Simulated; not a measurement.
## SiC (F-43m): O_C-V_Si, q = 0

How does the lattice of SiC (F-43m) respond to O_C-V_Si at charge 0, and which states lie at the filling edge? The model is a cell of 64 host atoms with 1 site emptied and 1 O put on a site of the host.

Program: an electronic-structure code. Level of theory: plane-wave PAW DFT, LDA; relaxation and single points of a defect supercell. Results are calculated unless marked as measured.

**1. Set-up**

The cell holds 63 atoms: 31 Si, 31 C and 1 O. Its edges and angles: a = 8.658 Å, b = 8.658 Å, c = 8.658 Å, α = 90.0°, β = 90.0°, γ = 90.0°. It derives from SiC (space group F-43m). Nearest the centre at fractional (0.438, 0.438, 0.438): O8 at 0.94 Å, C31 at 2.36 Å, C53 at 2.36 Å, C46 at 2.36 Å, Si19 at 2.36 Å, Si34 at 2.36 Å, Si12 at 2.36 Å, Si28 at 3.20 Å.

The host's dielectric constants go in as inputs: 7.06 for the electrons alone, 10.43 with the ions, computed on the host (DFPT, PBEsol, on the r2SCAN cell), and a cell off the functional's own equilibrium shifts the ionic part.

The cell's shortest repeat is 8.7 Å.

The total moment is held at 2 μB.

**2. Geometry, LDA**

Each atom starts 0.05 Å or so off its site in a random direction: a symmetric start keeps its symmetry, and would miss off-centre moves and Jahn–Teller distortions. Forces are taken at the zone centre alone. The moment is locked at 2 μB to get this spin state; other moments, where tried, are runs of their own.

Input file q0_M2.relax_smeared/input.yaml:

```yaml
crystal:
  lattice:
    - [8.65794604, 0.0, 0.0]
    - [0.0, 0.0, -8.65794604]
    - [0.0, 8.65794604, 0.0]
  atoms:
    - { symbol: Si, position: [0.0, 0.0, 0.0] }
    - { symbol: Si, position: [0.0, 0.25, 0.25] }
    - { symbol: Si, position: [0.25, 0.0, 0.25] }
    - { symbol: Si, position: [0.25, 0.25, 0.0] }
    - { symbol: C, position: [0.125, 0.125, 0.375] }
    - { symbol: C, position: [0.125, 0.375, 0.125] }
    - { symbol: C, position: [0.375, 0.125, 0.125] }
    - { symbol: O, position: [0.375, 0.375, 0.375] }
    - { symbol: Si, position: [0.0, 0.0, 0.5] }
    - { symbol: Si, position: [0.0, 0.25, 0.75] }
    - { symbol: Si, position: [0.25, 0.0, 0.75] }
    - { symbol: Si, position: [0.25, 0.25, 0.5] }
    - { symbol: C, position: [0.125, 0.125, 0.875] }
    - { symbol: C, position: [0.125, 0.375, 0.625] }
    - { symbol: C, position: [0.375, 0.125, 0.625] }
    - { symbol: C, position: [0.375, 0.375, 0.875] }
    - { symbol: Si, position: [0.0, 0.5, 0.0] }
    - { symbol: Si, position: [0.0, 0.75, 0.25] }
    - { symbol: Si, position: [0.25, 0.5, 0.25] }
    - { symbol: Si, position: [0.25, 0.75, 0.0] }
    - { symbol: C, position: [0.125, 0.625, 0.375] }
    - { symbol: C, position: [0.125, 0.875, 0.125] }
    - { symbol: C, position: [0.375, 0.625, 0.125] }
    - { symbol: C, position: [0.375, 0.875, 0.375] }
    - { symbol: Si, position: [0.0, 0.5, 0.5] }
    - { symbol: Si, position: [0.0, 0.75, 0.75] }
    - { symbol: Si, position: [0.25, 0.5, 0.75] }
    - { symbol: Si, position: [0.25, 0.75, 0.5] }
    - { symbol: C, position: [0.125, 0.625, 0.875] }
    - { symbol: C, position: [0.125, 0.875, 0.625] }
    - { symbol: C, position: [0.375, 0.625, 0.625] }
    - { symbol: C, position: [0.375, 0.875, 0.875] }
    - { symbol: Si, position: [0.5, 0.0, 0.0] }
    - { symbol: Si, position: [0.5, 0.25, 0.25] }
    - { symbol: Si, position: [0.75, 0.0, 0.25] }
    - { symbol: Si, position: [0.75, 0.25, 0.0] }
    - { symbol: C, position: [0.625, 0.125, 0.375] }
    - { symbol: C, position: [0.625, 0.375, 0.125] }
    - { symbol: C, position: [0.875, 0.125, 0.125] }
    - { symbol: C, position: [0.875, 0.375, 0.375] }
    - { symbol: Si, position: [0.5, 0.0, 0.5] }
    - { symbol: Si, position: [0.5, 0.25, 0.75] }
    - { symbol: Si, position: [0.75, 0.0, 0.75] }
    - { symbol: Si, position: [0.75, 0.25, 0.5] }
    - { symbol: C, position: [0.625, 0.125, 0.875] }
    - { symbol: C, position: [0.625, 0.375, 0.625] }
    - { symbol: C, position: [0.875, 0.125, 0.625] }
    - { symbol: C, position: [0.875, 0.375, 0.875] }
    - { symbol: Si, position: [0.5, 0.5, 0.0] }
    - { symbol: Si, position: [0.5, 0.75, 0.25] }
    - { symbol: Si, position: [0.75, 0.5, 0.25] }
    - { symbol: Si, position: [0.75, 0.75, 0.0] }
    - { symbol: C, position: [0.625, 0.625, 0.375] }
    - { symbol: C, position: [0.625, 0.875, 0.125] }
    - { symbol: C, position: [0.875, 0.625, 0.125] }
    - { symbol: C, position: [0.875, 0.875, 0.375] }
    - { symbol: Si, position: [0.5, 0.75, 0.75] }
    - { symbol: Si, position: [0.75, 0.5, 0.75] }
    - { symbol: Si, position: [0.75, 0.75, 0.5] }
    - { symbol: C, position: [0.625, 0.625, 0.875] }
    - { symbol: C, position: [0.625, 0.875, 0.625] }
    - { symbol: C, position: [0.875, 0.625, 0.625] }
    - { symbol: C, position: [0.875, 0.875, 0.875] }
  host:
    repeats: [2, 2, 2]
    atoms:
      - { symbol: Si, position: [0.0, 0.0, 0.0] }
      - { symbol: Si, position: [0.0, 0.5, 0.5] }
      # ... 6 more atoms of the perfect host
basis:
  ecutwfc: 420
  xc_grid: 2
hamiltonian:
  xc: lda
kpoints:
  mp_grid: { grid: [1, 1, 1] }
magnetization:
  spin_polarized: true
  initial_magnetization: 2
  spin_locking: { lock_magnetization: hard }
scf:
  occupations: { method: fermi_dirac, width: 0.01 }
  max_iter: 80
output:
  forces: true
  charged_corrections:
    epsilon: 7.06
    static_epsilon: 10.43
    defect_position: [0.4375, 0.4375, 0.4375]
relax:
  f_tol: 0.01
  max_steps: 80
  random_displacement: { amplitude: 0.05, seed: 4305 }
checkpoint:
  write: "../q0_M2.relax_smeared.run"
  compress: false
  write_wavefunctions: true
  write_every: 100000
```

Started as:

```
$ dft run input.yaml --threads 4 --pin off --max-ram 9420MiB --backend cpu --events-out ev --progress --plain --runs-dir out
```

Numbers of over 12 decimals in the logs are rounded to 6 here.

What it wrote:

```text
[... repeated set-up lines and file paths are left out, and long positions are rounded to six places ...]
Engine: dft, aarch64-unknown-linux-gnu
Pseudopotentials: kind: paw
Pseudopotential: Si, paw, valence charge 4, recommended cutoff 420 eV (normal), Si.paw
Pseudopotential: C, paw, valence charge 4, recommended cutoff 420 eV (normal), C.paw
Pseudopotential: O, paw, valence charge 6, recommended cutoff 420 eV (normal), O.paw
Functional definition: SPW92
  exchange = slater_x
  correlation = pw_c
Crystal: 63 atoms, lattice volume = 649.000 Å³
Basis set: ecut = 420 eV, 12797 PW (Γ), exchange–correlation on 120×120×120 points (8 copies of the dense FFT grid, shifted against one another)
Bands: 191, of which v1, the nominal top of the filled ones, is band 127 counted from 1 (126 counted from 0)
Symmetry: 1 space group operations
k-points: 1
Non-local potential: Si, projectors of the file, l = 0: 2, l = 1: 2, l = 2: 2
Non-local potential: C, projectors of the file, l = 0: 2, l = 1: 2, l = 2: 1
Non-local potential: O, projectors of the file, l = 0: 2, l = 1: 2, l = 2: 1
PAW form: soft (Blöchl's): semilocal exchange-correlation on the pseudo side does not see the compensation charge
PAW frozen core: Si, regenerated for the run's functional, and the local potential with it (the file was generated under x = pbe(κ = 0.804, μ = 0.219515), c = pbe(β = 0.066725))
PAW frozen core: C, regenerated for the run's functional, and the local potential with it (the file was generated under x = pbe(κ = 0.804, μ = 0.219515), c = pbe(β = 0.066725))
PAW frozen core: O, regenerated for the run's functional, and the local potential with it (the file was generated under x = pbe(κ = 0.804, μ = 0.219515), c = pbe(β = 0.066725))
PAW one-centre angular grid: Si, 110 points (default); XC on 64 Gauss nodes
PAW one-centre angular grid: C, 110 points (default); XC on 64 Gauss nodes
PAW one-centre angular grid: O, 110 points (default); XC on 64 Gauss nodes
Initial density: superposition of atomic densities (chi_scale 0.1, normalization cell, long waves kept (reshape's long-wave potential 0.52 eV rms))
Starting moments: Σ|m| = 2 μB on 63 of 63 sites
Initial wavefunctions: pseudopotential atomic-orbital guess
Functional: x = slater, c = lda
SCF iter   1: F=—  HF=-27032.151484 eV  |F-HF|=—  |Δ(HF+E_count)|=         —  Δρ=8.69e-2 (↑8.28e-2 ↓8.69e-2)  dr2=2.64e2  dr2_m=4.09e-1  M=2.000 μB ∫|m|=2.008 μB  β_m=0.30  ethr=3.10e-3  ⟨swp⟩=6.0  Hψ=1746  notcnv=0  defer=56
preconditioner: auto → Resta (q_TF=auto, 2.333 Å⁻¹)  ε∞=4.2  [insulator: Δε(μ)=0.235 eV  Ē_g=12.899 eV  σ=0.010 eV  W_gap=1.00  n_scr=146 (ndim 8)  ℏωp=23.2 eV  f_vac=0.000  D(μ)=0.00/eV (n_scr^D=0)  ε∞_Penn≈4.2]
spin=Collinear: Resta preconditioning applied to the charge; magnetization (m = ρ↑ − ρ↓) channel mixes plain (no charge-response kernel on spin).
SCF iter   2: F=—  HF=-26982.450819 eV  |F-HF|=—  |Δ(HF+E_count)|=    4.97e1  Δρ=4.54e-2 (↑4.46e-2 ↓4.54e-2)  dr2=6.31e1  dr2_m=3.44e-1  M=2.000 μB ∫|m|=2.031 μB  β_m=0.41  ethr=3.10e-3  ⟨swp⟩=3.5  Hψ=863  notcnv=0  defer=116
SCF iter   3: F=—  HF=-26965.021969 eV  |F-HF|=—  |Δ(HF+E_count)|=    1.74e1  Δρ=1.90e-2 (↑1.90e-2 ↓1.84e-2)  dr2=9.29e0  dr2_m=5.85e-2  M=2.000 μB ∫|m|=2.095 μB  β_m=0.42  ethr=3.10e-3  ⟨swp⟩=3.5  Hψ=784  notcnv=0  defer=116
SCF iter   4: F=—  HF=-26962.802092 eV  |F-HF|=—  |Δ(HF+E_count)|=    2.22e0  Δρ=8.93e-3 (↑8.93e-3 ↓8.89e-3)  dr2=1.65e0  dr2_m=9.01e-3  M=2.000 μB ∫|m|=2.089 μB  β_m=0.67  ethr=3.10e-3  ⟨swp⟩=3.0  Hψ=622  notcnv=0  defer=116
SCF iter   5: F=—  HF=-26962.337450 eV  |F-HF|=—  |Δ(HF+E_count)|=   4.65e-1  Δρ=2.71e-3 (↑2.71e-3 ↓2.09e-3)  dr2=2.14e-1  dr2_m=3.79e-3  M=2.000 μB ∫|m|=2.098 μB  β_m=0.67  ethr=6.48e-4  ⟨swp⟩=3.5  Hψ=636  notcnv=0  defer=116
SCF iter   6: F=—  HF=-26962.323798 eV  |F-HF|=—  |Δ(HF+E_count)|=   1.37e-2  Δρ=1.76e-3 (↑1.76e-3 ↓1.21e-3)  dr2=8.38e-2  dr2_m=2.74e-3  M=2.000 μB ∫|m|=2.116 μB  β_m=0.57  ethr=8.42e-5  ⟨swp⟩=4.0  Hψ=569  notcnv=0  defer=116
SCF iter   7: F=—  HF=-26962.311993 eV  |F-HF|=—  |Δ(HF+E_count)|=   1.18e-2  Δρ=5.53e-4 (↑5.53e-4 ↓5.53e-4)  dr2=5.66e-3  dr2_m=5.62e-4  M=2.000 μB ∫|m|=2.118 μB  β_m=0.70  ethr=3.30e-5  ⟨swp⟩=3.0  Hψ=503  notcnv=0  defer=116
SCF iter   8: F=—  HF=-26962.311790 eV  |F-HF|=—  |Δ(HF+E_count)|=   2.04e-4  Δρ=2.58e-4 (↑2.58e-4 ↓2.39e-4)  dr2=1.43e-3  dr2_m=1.17e-4  M=2.000 μB ∫|m|=2.121 μB  β_m=0.73  ethr=2.23e-6  ⟨swp⟩=3.0  Hψ=537  notcnv=0  defer=116
SCF iter   9: F=—  HF=-26962.311654 eV  |F-HF|=—  |Δ(HF+E_count)|=   1.36e-4  Δρ=7.47e-5 (↑7.47e-5 ↓7.20e-5)  dr2=2.55e-4  dr2_m=2.54e-6  M=2.000 μB ∫|m|=2.123 μB  β_m=0.70  ethr=5.61e-7  ⟨swp⟩=2.0  Hψ=639  notcnv=0  defer=116
SCF iter  10: F=—  HF=-26962.311623 eV  |F-HF|=—  |Δ(HF+E_count)|=   3.01e-5  Δρ=1.86e-5 (↑1.54e-5 ↓1.86e-5)  dr2=6.24e-6  dr2_m=5.42e-7  M=2.000 μB ∫|m|=2.123 μB  β_m=0.75  ethr=1.00e-7  ⟨swp⟩=2.5  Hψ=489  notcnv=0  defer=116
SCF iter  11: F=—  HF=-26962.311623 eV  |F-HF|=—  |Δ(HF+E_count)|=   3.02e-9  Δρ=9.28e-6 (↑9.28e-6 ↓5.28e-6)  dr2=9.71e-7  dr2_m=1.54e-7  M=2.000 μB ∫|m|=2.123 μB  β_m=0.76  ethr=9.84e-10  ⟨swp⟩=4.5  Hψ=912  notcnv=0
SCF iter  12: F=-26962.311623 eV  HF=-26962.311623 eV  |F-HF|=1.48e-7  |Δ(HF+E_count)|=   1.18e-8  Δρ=3.46e-6 (↑3.46e-6 ↓2.58e-6)  dr2=2.11e-7  dr2_m=2.57e-8  M=2.000 μB ∫|m|=2.123 μB  ethr=3.82e-10  ⟨swp⟩=3.0  Hψ=868  notcnv=0
SCF 1 converged in 12 iterations: F = -26962.311623 eV  dr2 = 2.11e-7
  greatest PAW one-centre occupation: 0.859 electrons in one spin orbital (limit 2), on the O atom at site 7 (counted from 0), in its partial waves of l = 0
relax step   1: F+E_penalty+E_count = -26962.31162328 eV  Δ(F+E_penalty+E_count) = +0.000e0 eV  max|allowed force component| = 2.457e0 eV/Å  Δτ_max = 0.0000 Å  (12 SCF iters, dr2 threshold 2.50e-6 eV, accepted)
[... the SCF cycles and remarks between the steps are left out from here to the last step ...]
relax step   2: F+E_penalty+E_count = -26964.54612952 eV  Δ(F+E_penalty+E_count) = -2.235e0 eV  max|allowed force component| = 1.502e0 eV/Å  Δτ_max = 0.1958 Å  (6 SCF iters, dr2 threshold 1.00e-4 eV, accepted)
relax step   3: F+E_penalty+E_count = -26965.39991919 eV  Δ(F+E_penalty+E_count) = -8.538e-1 eV  max|allowed force component| = 1.337e-1 eV/Å  Δτ_max = 0.0867 Å  (6 SCF iters, dr2 threshold 1.00e-4 eV, accepted)
relax step   4: F+E_penalty+E_count = -26965.40761151 eV  Δ(F+E_penalty+E_count) = -7.692e-3 eV  max|allowed force component| = 4.011e-2 eV/Å  Δτ_max = 0.0183 Å  (6 SCF iters, dr2 threshold 1.12e-6 eV, accepted)
relax step   5: F+E_penalty+E_count = -26965.40819556 eV  Δ(F+E_penalty+E_count) = -5.841e-4 eV  max|allowed force component| = 3.524e-3 eV/Å  Δτ_max = 0.0022 Å  (6 SCF iters, dr2 threshold 1.01e-7 eV, accepted)
iter 1 solved again at ethr=2.75e-12 eV; its pass at ethr=3.10e-3 eV (dr2=6.98e-9 eV) is discarded
SCF iter   1: F=—  HF=-26965.408196 eV  |F-HF|=—  |Δ(HF+E_count)|=         —  Δρ=5.40e-7 (↑5.08e-7 ↓5.40e-7)  dr2=6.97e-9  dr2_m=7.67e-11  M=2.000 μB ∫|m|=2.115 μB  β_m=0.30  ethr=2.75e-12  ⟨swp⟩=2.0  Hψ=1271  notcnv=0  defer=116
SCF iter   2: F=-26965.408196 eV  HF=-26965.408196 eV  |F-HF|=6.80e-10  |Δ(HF+E_count)|=  4.04e-10  Δρ=3.77e-7 (↑3.56e-7 ↓3.77e-7)  dr2=3.35e-9  dr2_m=4.17e-11  M=2.000 μB ∫|m|=2.115 μB  ethr=2.74e-12  ⟨swp⟩=2.0  Hψ=644  notcnv=0
SCF 6 converged in 2 iterations: F = -26965.408196 eV  dr2 = 3.35e-9
relax step   6: F+E_penalty+E_count = -26965.40819557 eV  Δ(F+E_penalty+E_count) = -1.550e-9 eV  max|allowed force component| = 3.524e-3 eV/Å  Δτ_max = 0.0000 Å  (2 SCF iters, accepted)
NSCF: frozen V_eff on 1 k-points
the band table was solved once a step of the walk had ended and its energy, with any forces and stress, was formed, with the checks that follow a solve (2088 applications of the Hamiltonian). They found nothing against the state; [...]
SCF converged after 2 iterations
Magnetization: 2.0000 μB (128.0000 up, 126.0000 down)
Absolute magnetization: 2.1182 μB (∫|ρ↑−ρ↓|, with the PAW one-centre terms)
Spin contamination: 0.0070 ħ² per cell (⟨S²⟩ above its minimum at these occupations)
Per-site moments (μB) at R_I (Å): [(7.145633308032706e-5, 0.770824), (-0.000268911, 0.769161), (-0.000268478, 0.769158), [... 60 left out ...]
Free energy (F): -26965.408196 eV
Harris-Foulkes:  -26965.408196 eV  (|F-HF|=6.80e-10)
Internal energy: -26965.408196 eV  (E = F + TS)
E sigma→0 (E₀):  -26965.408196 eV
Fermi energy:    10.182587 (↑ 10.183145, ↓ 9.860651) eV
--- Per-component energies (eV) ---
  E_band       = 813.516730
  E_kinetic    = 4422.926148
  E_local      = -3880.519860  (includes V_loc(G=0)·N_el)
  E_nonlocal   = 1725.915051
  E_hartree    = 1202.261728
  E_xc         = -3324.717317
  E_vxc        = -3491.866408  (∫ρ·V_xc dr)
  E_paw        = -18069.528656  (= ΣΔE_a)
  E_vpaw       = -367.464322  (= ΣTr[D̂ρ^β])
  E_aug_tail   = 0.003052  (compensation charges beyond the density's cutoff)
  E_ewald      = -9046.407323
  E_core_change = 4.658982  (= ΣΔE_core)
  E_smearing   = -0.000000  (= −TS)
  E_closure    = 0.000000  (closes the sum)
  Σ components = -26965.408196   (vs F -26965.408196, Δ=0.00e0)
--- Forces (eV/Å), atoms counted from 1 ---
  atom   1  Si     0.00010678     0.00041147     0.00034181
  atom   2  Si    -0.00211521    -0.00038079     0.00006707
  [... 5 atoms left out ...]
  atom   8  O      0.00325755     0.00303796    -0.00067212
  [... 3 atoms left out ...]
  atom  12  Si    -0.00014078    -0.00037466     0.00069797
  [... 6 atoms left out ...]
  atom  19  Si    -0.00073610    -0.00072332    -0.00309257
  [... 1 atom left out ...]
  atom  21  C      0.00029189    -0.00052431    -0.00016392
  [... 9 atoms left out ...]
  atom  31  C     -0.00161189    -0.00039282     0.00093802
  [... 2 atoms left out ...]
  atom  34  Si     0.00147144    -0.00015658     0.00167126
  [... 7 atoms left out ...]
  atom  42  Si    -0.00184149     0.00036121     0.00101350
  [... 3 atoms left out ...]
  atom  46  C     -0.00096901    -0.00072910     0.00352428
  [... 3 atoms left out ...]
  atom  50  Si    -0.00077481    -0.00083336    -0.00011186
  [... 2 atoms left out ...]
  atom  53  C     -0.00093016    -0.00105856     0.00079057
  [... 10 atoms left out ...]
  max |Σ_I F_I| component: 9.86e-6 eV/Å
--- Band table (eV) ---
  k-point 0 ↑: bands = ["-11.4142", "-6.1701", "-4.7449", "-4.7448", [... 183 left out ...] "17.9827", "18.0182", "18.1101", "18.1179"]
  k-point 0 ↓: bands = ["-11.4101", "-6.1448", "-4.7264", "-4.7263", [... 183 left out ...] "18.0062", "18.0559", "18.1265", "18.1596"]
--- Relaxed structure (6 steps of the walk, 6 accepted, 0 SCFs on fresh bases) ---
  F+E_penalty+E_count = -26965.40819557 eV   max|allowed force component| = 3.524e-3 eV/Å
  atoms:
    - { symbol: Si, position: [-0.000561, 5.6991180949598306e-5, 0.000335] }
    - { symbol: Si, position: [-0.001729, 0.250073, 0.250365] }
    [... 5 atoms left out ...]
    - { symbol: O, position: [0.354525, 0.355165, 0.355429] }
    [... 3 atoms left out ...]
    - { symbol: Si, position: [0.246187, 0.246810, 0.500340] }
    [... 6 atoms left out ...]
    - { symbol: Si, position: [0.246193, 0.500029, 0.247088] }
    [... 1 atom left out ...]
    - { symbol: C, position: [0.127537, 0.621860, 0.375775] }
    [... 9 atoms left out ...]
    - { symbol: C, position: [0.365036, 0.636599, 0.636893] }
    [... 2 atoms left out ...]
    - { symbol: Si, position: [0.499419, 0.246817, 0.247085] }
    [... 7 atoms left out ...]
    - { symbol: Si, position: [0.499939, 0.253301, 0.748830] }
    [... 3 atoms left out ...]
    - { symbol: C, position: [0.635998, 0.365703, 0.636890] }
    [... 3 atoms left out ...]
    - { symbol: Si, position: [0.499922, 0.748553, 0.253566] }
    [... 2 atoms left out ...]
    - { symbol: C, position: [0.636005, 0.636602, 0.365922] }
    [... 10 atoms left out ...]
```

Elapsed: 29 s, on 4 threads of Arm Neoverse V1, shared host; peak memory 0.98 GiB; 1.9 min of CPU time.

The steps of the relaxation:

| step | energy less that of the first step (eV) | largest force component (eV/Å) |
| --- | --- | --- |
| 1 | 0.0000 | 2.4571 |
| 2 | -2.2345 | 1.5023 |
| 3 | -3.0883 | 0.1337 |
| 4 | -3.0960 | 0.0401 |
| 5 | -3.0966 | 0.0035 |
| 6 | -3.0966 | 0.0035 |

The atoms that moved most (Å, from the sites as typed, ahead of the random displacement, the mean shift of all atoms taken out):

| atom | dx | dy | dz | length |
| --- | --- | --- | --- | --- |
| O8 | -0.173 | -0.173 | 0.172 | 0.299 |
| C53 | 0.100 | -0.082 | -0.100 | 0.163 |
| C31 | -0.082 | 0.100 | -0.100 | 0.163 |
| C46 | 0.100 | 0.100 | 0.081 | 0.163 |
| Si12 | -0.028 | 0.000 | 0.028 | 0.040 |
| Si19 | -0.028 | -0.028 | 0.000 | 0.040 |
| Si34 | 0.000 | -0.028 | 0.028 | 0.040 |
| C37 | -0.028 | 0.004 | -0.027 | 0.039 |

The largest force component ends at 0.0035 eV/Å, within the tolerance of 0.01 eV/Å. The energy fell by 3.10 eV, counted from the randomly displaced start.

Neighbours of the ideal centre at the end:

| atom | distance (Å) |
| --- | --- |
| O8 | 1.237 |
| Si34 | 2.394 |
| Si19 | 2.399 |
| Si12 | 2.401 |
| C53 | 2.512 |
| C46 | 2.514 |
| C31 | 2.519 |
| C38 | 3.159 |
| C37 | 3.161 |
| C23 | 3.163 |
| C15 | 3.166 |
| C21 | 3.168 |
| C14 | 3.170 |
| Si51 | 3.171 |
| Si44 | 3.173 |
| Si50 | 3.175 |

(Part 1 of 3 ends here.)

[Logs are printed without paths, hosts, clocks, repeated set-up lines and the standing remarks that a program may print on its own settings, such as how far it seeks lower states.]

[Hosts, paths, dates, database ids (printed as entryN), source tags and the programs' standing remarks are cut or masked in the printed files.]

[A defect's name tells the site on which it was built; relaxed atoms can leave that site.]

[For some hosts the program warned that the k-mesh of the response run may be too coarse for force constants and the static dielectric constant; such warnings are not shown here.]
